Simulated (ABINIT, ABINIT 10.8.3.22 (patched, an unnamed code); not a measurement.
**Ca2Pb (Fm-3m): G0W0 on several meshes in ABINIT**

Wanted: mesh dependence and cost of G0W0 for Ca2Pb (Fm-3m).

Main program and level: ABINIT 10.8.3.22 (patched build); LDA and many-body steps on it, plane waves.

This is a report of a sequence of runs, with most program output left out.

**1. Starting point**

It takes space group Fm-3m (No. 225, cubic). Conventional cell: a = 7.603 Å, b = 7.603 Å, c = 7.603 Å, α = 90.00°, β = 90.00°, γ = 90.00°. Nearest to Ca lie 4 Pb at 3.29 Å. Nearest to Pb lie 8 Ca at 3.29 Å. Farther neighbours are not listed.

The cell and positions are those that the Materials Project relaxed with its own functionals (PBE, PBE+U or r2SCAN), kept fixed. Spin-orbit coupling is left out unless a step names it.

**2. Empty states on the mesh, 2×2×2 mesh, 213 bands**

This step: ABINIT 10.8.3.22 (patched build); DFT, LDA, plane waves, norm-conserving pseudopotentials.

The sums over transitions need many empty states on a uniform mesh; this step solves for them.

File run.abi:

```
acell 3*1.0 Angstrom
rprim 
  0.000000000000 3.801573480000 3.801573480000
  3.801573480000 0.000000000000 3.801573480000
  3.801573480000 3.801573480000 0.000000000000
ntypat 2
znucl 20 82
natom 3
typat 1 1 2
xred 
  0.750000000000 0.750000000000 0.750000000000
  0.250000000000 0.250000000000 0.250000000000
  0.000000000000 0.000000000000 0.000000000000
pp_dirpath "pseudos"
pseudos "Ca.upf, Pb.upf"
ecut 30
ngkpt 2 2 2
nshiftk 1
shiftk 0 0 0
kptopt 1
chksymbreak 0
iscf -2
irdden 1
istwfk *1
nband 213
nbdbuf 18
tolwfr 1e-09
nstep 60
prtvol 0
indata_prefix "in"
outdata_prefix "out"
tmpdata_prefix "tmp"
```

Run with:

```sh
$ abinit run.abi > log
```

Run time: 2.9 min. Hardware: 1 MPI rank of Arm Neoverse V1, shared host; peak memory 0.14 GiB.

Numbers from this step:

```
gap                                                           : 0.6721 eV
k of the valence top                                          : 0.5, 0, 0
k of the conduction bottom                                    : 0.5, 0.5, 0
least direct gap                                              : 0.7222 eV
k points computed                                             : 3
lowest point of the top converged band, above the valence top : 70.6636 eV
```

On this mesh the gap is 0.672 eV.

The density comes from a self-consistent run that is not shown.

**3. Screening, 2×2×2 mesh, 89 bands, screening to 114.3 eV**

The RPA dielectric matrix is built and inverted for each q.

This step: RPA screening on LDA, plane waves, norm-conserving pseudopotentials.

Edit run.abi of step 2 so:

```diff
@@ -21,10 +21,11 @@
 chksymbreak 0
-iscf -2
-irdden 1
 istwfk *1
-nband 213
-nbdbuf 18
-tolwfr 1e-09
-nstep 60
-prtvol 0
+occopt 1
+irdwfk 1
+optdriver 3
+nband 89
+ecuteps 4.2
+inclvkb 2
+awtr 1
+symchi 1
 indata_prefix "in"
```

Run with:

```sh
$ abinit run.abi > log
```

The job ended after 22 s (1 MPI rank; peak memory 0.31 GiB).

Numbers from this step:

| Item | Value |
| --- | --- |
| ε∞ with local fields, on this mesh, along the program's q direction | 56.90 |
| the same without local fields | 74.34 |
| plasma frequency | 20.66 eV |
| plane waves in the screening matrix | 307 |

Local fields lower ε∞ by 23 %. On a Γ-centred mesh this coarse the value itself is usually too large, while a short band sum pulls it down.

**4. 2×2×2**

The self-energy is evaluated for the states that the input lists, and the levels follow from it, in one-shot runs by the linearised quasiparticle equation.

This step: G0W0 on LDA, plane waves, norm-conserving pseudopotentials.

Edit run.abi of step 3 so:

```diff
@@ -24,8 +24,19 @@
 irdwfk 1
-optdriver 3
+optdriver 4
 nband 89
+gwcalctyp 0
+ecutsigx 30
+symsigma 1
+nkptgw 3
+kptgw 
+  0.5000000000 0.0000000000 0.0000000000
+  0.5000000000 0.5000000000 0.0000000000
+  0.0000000000 0.0000000000 0.0000000000
+bdgw 
+  16 20
+  16 19
+  15 20
 ecuteps 4.2
-inclvkb 2
-awtr 1
-symchi 1
+irdscr 1
+ppmodel 1
 indata_prefix "in"
```

Run with:

```sh
$ abinit run.abi > log
```

Wall time 27 s (1 MPI rank); peak memory 0.34 GiB.

Numbers from this step:

- G0W0 gap on the points computed: 1.21 eV
- starting gap on the mesh: 0.6721 eV
- k of the valence top: 0.5, 0, 0
- k of the conduction bottom: 0.5, 0.5, 0
- Z at the valence top: 0.78
- Z at the conduction bottom: 0.786
- least direct G0W0 gap on the computed points: 1.473 eV

The gap on the mesh goes from 0.67 eV to 1.21 eV, a correction of +0.54 eV.

**5. Empty states on the mesh, 4×4×4 mesh, 97 bands**

This step: DFT, LDA, plane waves, norm-conserving pseudopotentials.

File run.abi:

```
acell 3*1.0 Angstrom
rprim 
  0.000000000000 3.801573480000 3.801573480000
  3.801573480000 0.000000000000 3.801573480000
  3.801573480000 3.801573480000 0.000000000000
ntypat 2
znucl 20 82
natom 3
typat 1 1 2
xred 
  0.750000000000 0.750000000000 0.750000000000
  0.250000000000 0.250000000000 0.250000000000
  0.000000000000 0.000000000000 0.000000000000
pp_dirpath "pseudos"
pseudos "Ca.upf, Pb.upf"
ecut 30
ngkpt 4 4 4
nshiftk 1
shiftk 0 0 0
kptopt 1
chksymbreak 0
iscf -2
irdden 1
istwfk *1
nband 97
nbdbuf 8
tolwfr 1e-09
nstep 60
prtvol 0
indata_prefix "in"
outdata_prefix "out"
tmpdata_prefix "tmp"
```

Run with:

```sh
$ abinit run.abi > log
```

The job ended after 2.6 min (1 MPI rank; peak memory 0.15 GiB).

This step gave:

- gap: 0.6721 eV
- k of the valence top: 0.5, 0, 0
- k of the conduction bottom: 0.5, 0.5, 0
- least direct gap: 0.7222 eV
- k points computed: 8
- lowest point of the top converged band, above the valence top: 36.30 eV

On this mesh the gap is 0.672 eV.

**6. Screening, 4×4×4 mesh, 89 bands, screening to 114.3 eV**

This step: RPA screening on LDA, plane waves, norm-conserving pseudopotentials.

Edit run.abi of step 5 so:

```diff
@@ -21,10 +21,11 @@
 chksymbreak 0
-iscf -2
-irdden 1
 istwfk *1
-nband 97
-nbdbuf 8
-tolwfr 1e-09
-nstep 60
-prtvol 0
+occopt 1
+irdwfk 1
+optdriver 3
+nband 89
+ecuteps 4.2
+inclvkb 2
+awtr 1
+symchi 1
 indata_prefix "in"
```

Run with:

```sh
$ abinit run.abi > log
```

It took 3.5 min on 1 MPI rank; peak memory 0.68 GiB.

Numbers from this step:

| Property | Result |
| --- | --- |
| ε∞ with local fields, on this mesh, along the program's q direction | 17.69 |
| the same without local fields | 21.90 |
| plasma frequency | 20.66 eV |
| plane waves in the screening matrix | 307 |

**7. 4×4×4**

This step: G0W0 on LDA, plane waves, norm-conserving pseudopotentials.

Edit run.abi of step 6 so:

```diff
@@ -24,8 +24,19 @@
 irdwfk 1
-optdriver 3
+optdriver 4
 nband 89
+gwcalctyp 0
+ecutsigx 30
+symsigma 1
+nkptgw 3
+kptgw 
+  0.5000000000 0.0000000000 0.0000000000
+  0.5000000000 0.5000000000 0.0000000000
+  0.0000000000 0.0000000000 0.0000000000
+bdgw 
+  16 20
+  16 19
+  15 20
 ecuteps 4.2
-inclvkb 2
-awtr 1
-symchi 1
+irdscr 1
+ppmodel 1
 indata_prefix "in"
```

Run with:

```sh
$ abinit run.abi > log
```

Run time: 77 s. Hardware: 1 MPI rank; peak memory 0.73 GiB.

Numbers from this step:

```
G0W0 gap on the points computed              : 1.225 eV
starting gap on the mesh                     : 0.6721 eV
k of the valence top                         : 0.5, 0, 0
k of the conduction bottom                   : 0.5, 0.5, 0
Z at the valence top                         : 0.763
Z at the conduction bottom                   : 0.769
least direct G0W0 gap on the computed points : 1.426 eV
```

Against G0W0 in ABINIT (2×2×2 mesh, 89 bands, screening to 114.3 eV, Godby-Needs plasmon pole), the gap moves by +0.015 eV.

**8. Side by side**

Times are wall times on 1 MPI rank of Arm Neoverse V1, shared host, good to a factor of about two. A run's time includes the screening step that it read.

```
  run   mesh  bands  screening cutoff (eV)  DFT gap (eV)  gap on the mesh (eV)  direct (eV)  ε∞ used     time
2×2×2  2×2×2     89                  114.3         0.672                 1.210        1.473    56.90     48 s
4×4×4  4×4×4     89                  114.3         0.672                 1.225        1.426    17.69  4.7 min
```

**9. Outcome**

```yaml
2x2x2: 1.210 eV
4x4x4: 1.225 eV
known_limits: not at the basis limit; exchange with frozen shells missing; mesh may overstate the screening; no spin-orbit coupling; coarse k mesh
```

What this shows: 4×4×4: +0.015 eV against 2×2×2. Bands and cutoff are finite, so the gap is not at the basis limit. The miss can reach some tenths of an eV and take either sign; the mesh is an error of its own. The 2×2×2 mesh is coarse for this cell, which bears on the long-range parts of exchange and screening. Where an edge is built on 6p states of lead, bismuth or thallium, scalar-relativistic gaps usually stand too wide, by a few tenths to over one eV. The norm-conserving file of at least one element keeps a d shell over frozen s and p shells of the same row. Exchange with those shells is missing from the self-energy, an error of 0.3 to 0.9 eV in cases checked, whose sign depends on which edge lies on those atoms. For the LDA start: The RPA ε∞ on this mesh reaches over 25; with a narrow direct gap a coarse mesh can overstate it, and the correction is then too small. The many-body steps are scalar-relativistic: spin-orbit coupling is not in them.

[Paths, hosts, dates, memory and timing lines, banners, echoed tables and standing remarks are left out of the program output.]

[Logs are printed without paths, hosts, clocks, repeated set-up lines and the standing remarks that a program may print on its own settings, such as how far it seeks lower states.]

[Runs of the session that timed out or met a known fault of the program may be left out.]

[Hosts, paths, dates, database ids (printed as entryN), source tags and the programs' standing remarks are cut or masked in the printed files.]

[G0W0 gaps are taken among the corrected bands and points alone; a level outside them can change the order at an edge.]

[Where the unnamed code stands beside ABINIT at settings called matched, ABINIT's density can come from a denser mesh and the files from another edition; pairs whose starting gaps differed by over 0.03 eV were left out, so agreement reads better than it is.]
